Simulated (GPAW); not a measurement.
Consider Li2O (Fm-3m).

```cif
data_structure
_symmetry_space_group_name_H-M 'P 1'
_symmetry_Int_Tables_number 1
_cell_length_a 3.2598
_cell_length_b 3.2598
_cell_length_c 3.2598
_cell_angle_alpha 60.000
_cell_angle_beta 60.000
_cell_angle_gamma 60.000
_cell_volume 24.49
loop_
_atom_site_label
_atom_site_type_symbol
_atom_site_fract_x
_atom_site_fract_y
_atom_site_fract_z
_atom_site_occupancy
O1 O 0.00000 0.00000 0.00000 1
Li2 Li 0.75000 0.75000 0.75000 1
Li3 Li 0.25000 0.25000 0.25000 1
```

Absorber: atom 1, with 8 Li at 2.00 Å (cubic, site symmetry m-3m). Method: GPAW, PBE, full core hole (charged cell), 24-atom cell with 6.5 Å between holes, 4×4×4 k points, dipole transitions, Gaussian full width 0.9 eV up to 4 eV, rising linearly to 3.5 eV at 25 eV.

What does the O K edge look like?

Main maxima up to 24 eV above the zero (height): 2.3 eV (2.49), 7.6 eV (3.82) and 21.4 eV (1.27). A K edge sees empty p states on the absorber. The total-energy difference plus the lowest empty eigenvalue puts the zero at 540.15 eV. One term is added: -8.91 eV, since the hole is spin-paired here and a spin-polarised one costs that much less in the free atom (computed apart). The photon energy is then 531.24 eV. The functional and the charged cell's background leave an error of a few eV in such absolute values.

The O K spectrum (energy from the lowest empty level; intensity scaled to a mean of 1 over the first 20 eV):

```csv
E (eV),intensity
-2.00,0.00
-1.25,0.00
-0.50,0.00
0.25,0.08
1.00,0.56
1.75,1.74
2.50,2.43
3.25,1.62
4.00,0.37
4.75,0.13
5.50,0.69
6.25,1.73
7.00,3.04
7.75,3.72
8.50,2.17
9.25,0.95
10.00,0.42
10.75,0.19
11.50,0.15
12.25,0.24
13.00,0.35
13.75,0.43
14.50,0.43
15.25,0.40
16.00,0.47
16.75,0.68
17.50,0.91
18.25,0.98
19.00,0.94
19.75,0.96
20.50,1.12
21.25,1.26
22.00,1.20
22.75,0.95
23.50,0.67
24.25,0.50
25.00,0.41
25.75,0.39
26.50,0.40
27.25,0.43
28.00,0.48
28.75,0.52
29.50,0.57
```

The mesh is coarse (0.30 Å⁻¹ between points), so small maxima may be mesh ripples. Lifetime broadening is put in by hand, and intensities beyond about 20 eV depend on it and on the partial waves. The structure is a published determination, not relaxed.

Run times and hardware (GPAW, PBE, Li2O, cutoff 500 eV), all on 4 MPI ranks of Arm Neoverse V2, shared host:

| run | atoms | k-mesh | spectrum's k-mesh | empty bands | core hole | wall time |
| --- | --- | --- | --- | --- | --- | --- |
| SCF | 3 | 9×9×9 | – | – | – | 3.2 s |
| core-level spectrum | 24 | 4×4×4 | 4×4×4 | 119 | FCH | 61 s |

[Banner, clock and machine lines of the logs are left out without a mark of their own.]

[Logs are printed without paths, hosts, clocks, repeated set-up lines and the standing remarks that a program may print on its own settings, such as how far it seeks lower states.]

[Hosts, paths, dates, database ids (printed as entryN), source tags and the programs' standing remarks are cut or masked in the printed files.]

[Lists of maxima count a maximum above −3 eV only where it reaches 4 % of the highest in the window and stands out from its surroundings by 2 % of it (1.5 % where it reaches 55 %); shoulders and weaker maxima are passed over, and of the rest the first, up to two pre-edge ones and the few strongest are named.]
